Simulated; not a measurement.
Two G0W0 runs on CaS (Oldhamite).

The database entry behind the starting cell differs from later determinations by our own check (0.1 to 0.3 % short, probably kX units), so it need not match the best structure at ambient conditions.

```cif
data_structure
_symmetry_space_group_name_H-M 'P 1'
_symmetry_Int_Tables_number 1
_cell_length_a 4.0206
_cell_length_b 4.0206
_cell_length_c 4.0206
_cell_angle_alpha 60.000
_cell_angle_beta 60.000
_cell_angle_gamma 60.000
_cell_volume 45.96
loop_
_atom_site_label
_atom_site_type_symbol
_atom_site_fract_x
_atom_site_fract_y
_atom_site_fract_z
_atom_site_occupancy
Ca1 Ca 0.00000 0.00000 0.00000 1
S2 S 0.50000 0.50000 0.50000 1
```

The cell and positions come from the Crystallography Open Database and are kept as given unless a step says otherwise.

The first (start PBE, 6×6×6 mesh, 137 empty bands, screening to 120 eV, PAW set soft_1 files; 1 × NVIDIA GB200 (shared by 2 runs) with 24 threads of Arm Neoverse V2, shared host) gave, on its mesh: starting gap 2.35 eV, G0W0 gap 4.08 eV, RPA ε∞ (mean) 4.71, 4.2 s.

The second changes start from PBE to LDA. What does it give?

It gave: starting gap 2.14 eV, G0W0 gap 3.99 eV, RPA ε∞ (mean) 5.02, 3.5 s. The G0W0 gap moves by −0.09 eV, −0.21 eV from the start and +0.12 eV from the correction. Σc changes by −0.05 eV at the valence top and −0.10 eV at the conduction bottom, and Σx − Vxc between them by +0.17 eV.

Limits: not at the basis limit.

[Paths, hosts, dates, memory and timing lines, banners, echoed tables and standing remarks are left out of the program output.]

[Logs are printed without paths, hosts, clocks, repeated set-up lines and the standing remarks that a program may print on its own settings, such as how far it seeks lower states.]

[Runs of the session that timed out or met a known fault of the program may be left out.]

[Cells called generated may have been cut or substituted from an entry of the Crystallography Open Database or the Materials Project.]

[Hosts, paths, dates, database ids (printed as entryN), source tags and the programs' standing remarks are cut or masked in the printed files.]
